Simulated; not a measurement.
# Bands, cutoff and cost in G0W0 for Al2ZnO4 (Gahnite), part 2 of 2

Wanted: a G0W0 gap for Al2ZnO4 (Gahnite) that is converged in bands and cutoff, or an estimate of the limit.

G0W0 on LDA, plane waves, PAW; PAW set soft_1. Known limits of the many-body steps: not at the basis limit; d shell near the gap, gap tends to lie low; coarse k mesh.

So far. Step 4 (724 empty bands, screening to 180 eV): Against the run with 4×4×4 mesh, 336 empty bands, screening to 108 eV, PAW set soft_1 files, the gap moves by +0.11 eV.

**5. Changing the k mesh: 2×2×2 mesh, 336 empty bands, screening to 108 eV, PAW set soft_1 files**

A second mesh at equal bands and cutoff isolates the sampling error. Bands and cutoff differ from the step before, so it is read against an earlier run that matches them.

Input file input.yaml:

```yaml
crystal:
  lattice:
    - [0.0, 4.0427, 4.0427]
    - [4.0427, 0.0, 4.0427]
    - [4.0427, 4.0427, 0.0]
  atoms:
    - { symbol: Al, position: [0.125, 0.125, 0.125] }
    - { symbol: Al, position: [0.625, 0.125, 0.125] }
    - { symbol: Al, position: [0.125, 0.125, 0.625] }
    - { symbol: Al, position: [0.125, 0.625, 0.125] }
    - { symbol: Zn, position: [0.75, 0.75, 0.75] }
    - { symbol: Zn, position: [0.5, 0.5, 0.5] }
    - { symbol: O, position: [0.8894, 0.8894, 0.8894] }
    - { symbol: O, position: [0.9182, 0.3606, 0.3606] }
    - { symbol: O, position: [0.8894, 0.8894, 0.3318] }
    - { symbol: O, position: [0.3606, 0.9182, 0.3606] }
    - { symbol: O, position: [0.3318, 0.8894, 0.8894] }
    - { symbol: O, position: [0.3606, 0.3606, 0.3606] }
    - { symbol: O, position: [0.8894, 0.3318, 0.8894] }
    - { symbol: O, position: [0.3606, 0.3606, 0.9182] }
kpoints:
  mp_grid: { grid: [2, 2, 2] }
hamiltonian:
  xc: lda
  pseudopotentials: { kind: paw, paw: { folder: soft_1 }, xc_functional: pbe }
scf:
  occupations: { method: fixed }
gw:
  n_empty_bands: 336
  ecut_chi: 108
  qp_bands: [v4, c4]
  qp_kpoints: band_edges
  screening: { model: contour_deformation }
```

Run with:

```sh
$ dft run input.yaml --threads 3 --pin off --max-ram 92160MiB --backend cuda --events-out ev --progress --plain --runs-dir out --devices 1 --max-vram 13GiB
```

Numbers of over 12 decimals in the logs are rounded to 6 here.

Log:

```text
GPUs: using 1 of 1 available (devices: 1).
[...]
GPU FFT provider: cuFFT
GPU libraries: cuBLAS 13.8.2, cuFFT 12.4.0, cuSOLVER 12.3.4
Crystal: 14 atoms, lattice volume = 132.143 Å³
Basis set: ecut = 420 eV, 2637 PW (Γ)
Bands: 56, of which v1, the nominal top of the filled ones, is band 42 counted from 1 (41 counted from 0)
Symmetry: 48 space group operations
[...]
k-points: 3 of 8
[...]
0    46     14.7724    -8.2642    -4.2581   -13.8481  0.8394    16.1150    16.0982  root
[...]
2    43     13.9040   -11.4611    -4.1646   -17.3092  0.8190    15.6161    15.5875  root
     2    44     13.9040   -11.4611    -4.1646   -17.3092  0.8190    15.6161    15.5875  root
     2    45     15.9340    -9.6199    -4.3243   -15.4432  0.8223    17.4578    17.4329  root
     2    46     15.9340    -9.6199    -4.3243   -15.4432  0.8223    17.4578    17.4329  root
[key lines of the parts left out:]
SCF converged after 9 iterations
Free energy (F): -13004.513342 eV
Fermi energy:    7.113658 eV
```

Elapsed: 12 s, on 1 × NVIDIA H100 80GB HBM3 (shared by 6 runs) with 3 threads of AMD EPYC 7R13 (Zen 3), shared host; peak memory 1.2 GiB; 8.6 s of CPU time.

Numbers from this step:

- bands summed: 378
- RPA ε∞ on this mesh (eigenvalues): 3.718, 3.718, 3.718
- plane waves in the screening matrix: 331
- G0W0 gap on the mesh: 6.453 eV
- k of the valence top: 0, 0, 0
- k of the conduction bottom: 0, 0, 0
- starting gap on the mesh: 4.007 eV
- least direct G0W0 gap on the computed points: 6.453 eV

Against the run with 4×4×4 mesh, 336 empty bands, screening to 108 eV, PAW set soft_1 files, the gap moves by −0.03 eV.

**6. Changing the frequency model: 4×4×4 mesh, 724 empty bands, screening to 180 eV, plasmon pole, PAW set soft_1 files**

A plasmon pole stands in for the full frequency dependence of the screening; this run shows what that costs in accuracy. Bands and cutoff differ from the step before, so it is read against an earlier run that matches them.

input.yaml: that of step 5 with these lines changed.

```diff
@@ -21,3 +21,3 @@
 kpoints:
-  mp_grid: { grid: [2, 2, 2] }
+  mp_grid: { grid: [4, 4, 4] }
 hamiltonian:
@@ -28,6 +28,6 @@
 gw:
-  n_empty_bands: 336
-  ecut_chi: 108
+  n_empty_bands: 724
+  ecut_chi: 180.0
   qp_bands: [v4, c4]
   qp_kpoints: band_edges
-  screening: { model: contour_deformation }
+  screening: { model: godby_needs }
```

Log:

```text
GPUs: using 1 of 1 available (devices: 1).
[...]
GPU FFT provider: cuFFT
GPU libraries: cuBLAS 13.8.2, cuFFT 12.4.0, cuSOLVER 12.3.4
Crystal: 14 atoms, lattice volume = 132.143 Å³
Basis set: ecut = 420 eV, 2637 PW (Γ)
Bands: 56, of which v1, the nominal top of the filled ones, is band 42 counted from 1 (41 counted from 0)
Symmetry: 48 space group operations
[...]
k-points: 8 of 64
[...]
0    46     14.7737    -8.3429    -4.1684   -13.8506  0.8574    16.1201    16.1130  root
[...]
7    43     13.9891   -11.5097    -4.2049   -17.3824  0.8355    15.6715    15.6569  root
     7    44     13.9891   -11.5097    -4.2049   -17.3824  0.8355    15.6715    15.6569  root
     7    45     15.5665   -10.3309    -4.3324   -16.2053  0.8383    17.1174    17.1085  root
     7    46     15.5665   -10.3309    -4.3324   -16.2053  0.8383    17.1174    17.1085  root
[key lines of the parts left out:]
SCF converged after 9 iterations
Free energy (F): -13004.661173 eV
Fermi energy:    7.098481 eV
```

Wall time 60 s (1 × NVIDIA H100 80GB HBM3 (shared by 6 runs) with 3 threads); peak memory 5.3 GiB; 2.2 min of CPU time.

Numbers from this step:

```yaml
bands_summed: 766
plasmon_pole_fit_frequency: 29.61 eV
rpa_eps_infinity_on_this_mesh_eigenvalues: 3.363, 3.363, 3.363
plane_waves_in_the_screening_matrix: 725
g0w0_gap_on_the_mesh: 6.562 eV
k_of_the_valence_top: 0, 0, 0
k_of_the_conduction_bottom: 0, 0, 0
starting_gap_on_the_mesh: 4.017 eV
least_direct_g0w0_gap_on_the_computed_points: 6.562 eV
```

Against the run with 4×4×4 mesh, 724 empty bands, screening to 180 eV, PAW set soft_1 files, the gap moves by −0.03 eV.

**7. Changing the files and raising the bands: 4×4×4 mesh, 1074 empty bands, screening to 234 eV, hard PAW files**

Other atomic data (hard PAW) test the pseudisation: the cutoff goes from 420 to 930 eV and the valence electrons from 84 to 132, which opens shells that were frozen. Bands and screening cutoff change too, so the step is no clean test of the files.

This step: G0W0 on LDA, plane waves, PAW.

input.yaml: that of step 6 with these lines changed.

```diff
@@ -24,3 +24,3 @@
   xc: lda
-  pseudopotentials: { kind: paw, paw: { folder: soft_1 }, xc_functional: pbe }
+  pseudopotentials: { kind: paw, source: dft }
 scf:
@@ -28,6 +28,6 @@
 gw:
-  n_empty_bands: 724
-  ecut_chi: 180.0
+  n_empty_bands: 1074
+  ecut_chi: 234.0
   qp_bands: [v4, c4]
   qp_kpoints: band_edges
-  screening: { model: godby_needs }
+  screening: { model: contour_deformation }
```

Log:

```text
GPUs: using 1 of 1 available (devices: 1).
[...]
GPU FFT provider: cuFFT
GPU libraries: cuBLAS 13.8.2, cuFFT 12.4.0, cuSOLVER 12.3.4
Crystal: 14 atoms, lattice volume = 132.143 Å³
Basis set: ecut = 930 eV, 8609 PW (Γ)
Bands: 80, of which v1, the nominal top of the filled ones, is band 66 counted from 1 (65 counted from 0)
Symmetry: 48 space group operations
[...]
k-points: 8 of 64
[...]
0    70     16.4783    -8.3144    -4.3036   -13.8314  0.8479    17.7019    17.6917  root
[...]
7    67     15.7173   -11.4933    -4.4695   -17.3736  0.8223    17.1429    17.1280  root
     7    68     15.7173   -11.4933    -4.4695   -17.3736  0.8223    17.1429    17.1280  root
     7    69     17.2872   -10.3156    -4.5460   -16.1957  0.8256    18.6367    18.6212  root
     7    70     17.2872   -10.3156    -4.5460   -16.1957  0.8256    18.6367    18.6212  root
[key lines of the parts left out:]
SCF converged after 9 iterations
Free energy (F): -28907.276806 eV
Fermi energy:    8.811658 eV
```

Wall time 2.4 min (1 × NVIDIA H100 80GB HBM3 (shared by 6 runs) with 3 threads); peak memory 4.9 GiB.

Numbers from this step:

* bands summed: 1140
* RPA ε∞ on this mesh (eigenvalues): 3.384, 3.384, 3.384
* plane waves in the screening matrix: 1067
* G0W0 gap on the mesh: 6.615 eV
* k of the valence top: 0, 0, 0
* k of the conduction bottom: 0, 0, 0
* starting gap on the mesh: 4.029 eV
* least direct G0W0 gap on the computed points: 6.615 eV

Against the run with 4×4×4 mesh, 724 empty bands, screening to 180 eV, PAW set soft_1 files, the gap moves by +0.03 eV.

**8. Convergence and cost**

Times are wall times on 1 × NVIDIA H100 80GB HBM3 (shared by 6 runs) with 3 threads of AMD EPYC 7R13 (Zen 3), shared host, good to a factor of about two.

```
 mesh           files            frequency  bands summed  cutoff (eV)  start (eV)  G0W0 (eV)     time  host memory (GiB)
4×4×4  PAW set soft_1  contour deformation           161           54       4.017      6.551     15 s                1.1
4×4×4  PAW set soft_1  contour deformation           378          108       4.017      6.483     21 s                1.5
4×4×4  PAW set soft_1  contour deformation           766          180       4.017      6.590     36 s                2.4
2×2×2  PAW set soft_1  contour deformation           378          108       4.007      6.453     12 s                1.2
4×4×4  PAW set soft_1         plasmon pole           766          180       4.017      6.562     60 s                5.3
4×4×4        hard PAW  contour deformation          1140          234       4.029      6.615  2.4 min                4.9
```

How the two edges are built up, in eV (the quasiparticle level is the starting level plus Σx plus Σc less Vxc):

```
      run               edge  start      Σx     Σc     Vxc     Z     QP
161 bands        valence top   7.10  -30.86   4.90  -24.98  0.80   6.12
161 bands  conduction bottom  11.12  -11.10  -3.57  -16.23  0.85  12.68
378 bands        valence top   7.10  -30.86   4.80  -24.98  0.79   6.03
378 bands  conduction bottom  11.12  -11.10  -3.73  -16.23  0.84  12.51
766 bands        valence top   7.10  -30.86   4.59  -24.98  0.79   5.82
766 bands  conduction bottom  11.12  -11.10  -3.83  -16.23  0.84  12.41
```

**9. Outcome**

- 161 bands, 54 eV: 6.551 eV
- 378 bands, 108 eV: 6.483 eV
- 766 bands, 180 eV: 6.590 eV
- mesh and start: 4×4×4, LDA

**Reading.** From 161 to 766 bands the gap moves by +0.04 eV while the time grows 2.5-fold. Σc changes by −0.31 eV at the valence top and −0.27 eV at the conduction bottom, so the levels themselves move more than the gap between them. The gap turns back along the series, so no limit is drawn from it. On the 2×2×2 mesh in place of 4×4×4 the gap differs by −0.03 eV, of which −0.01 eV is already in the start. The plasmon-pole model gives −0.03 eV against contour deformation, 1 % of the correction, and saved no time in this program. With hard PAW files and 1140 bands the gap is 6.62 eV. A d shell, filled or nearly so, lies near the gap. One-shot GW converges very slowly in bands there, not always from below, and on a semilocal start the gap tends to come out low; starts rich in exact exchange can overshoot instead.

[Paths, hosts, dates, memory and timing lines, banners, echoed tables and standing remarks are left out of the program output.]

[Logs are printed without paths, hosts, clocks, repeated set-up lines and the standing remarks that a program may print on its own settings, such as how far it seeks lower states.]

[Runs of the session that timed out or met a known fault of the program may be left out.]

[Cells called generated may have been cut or substituted from an entry of the Crystallography Open Database or the Materials Project.]

[Hosts, paths, dates, database ids (printed as entryN), source tags and the programs' standing remarks are cut or masked in the printed files.]
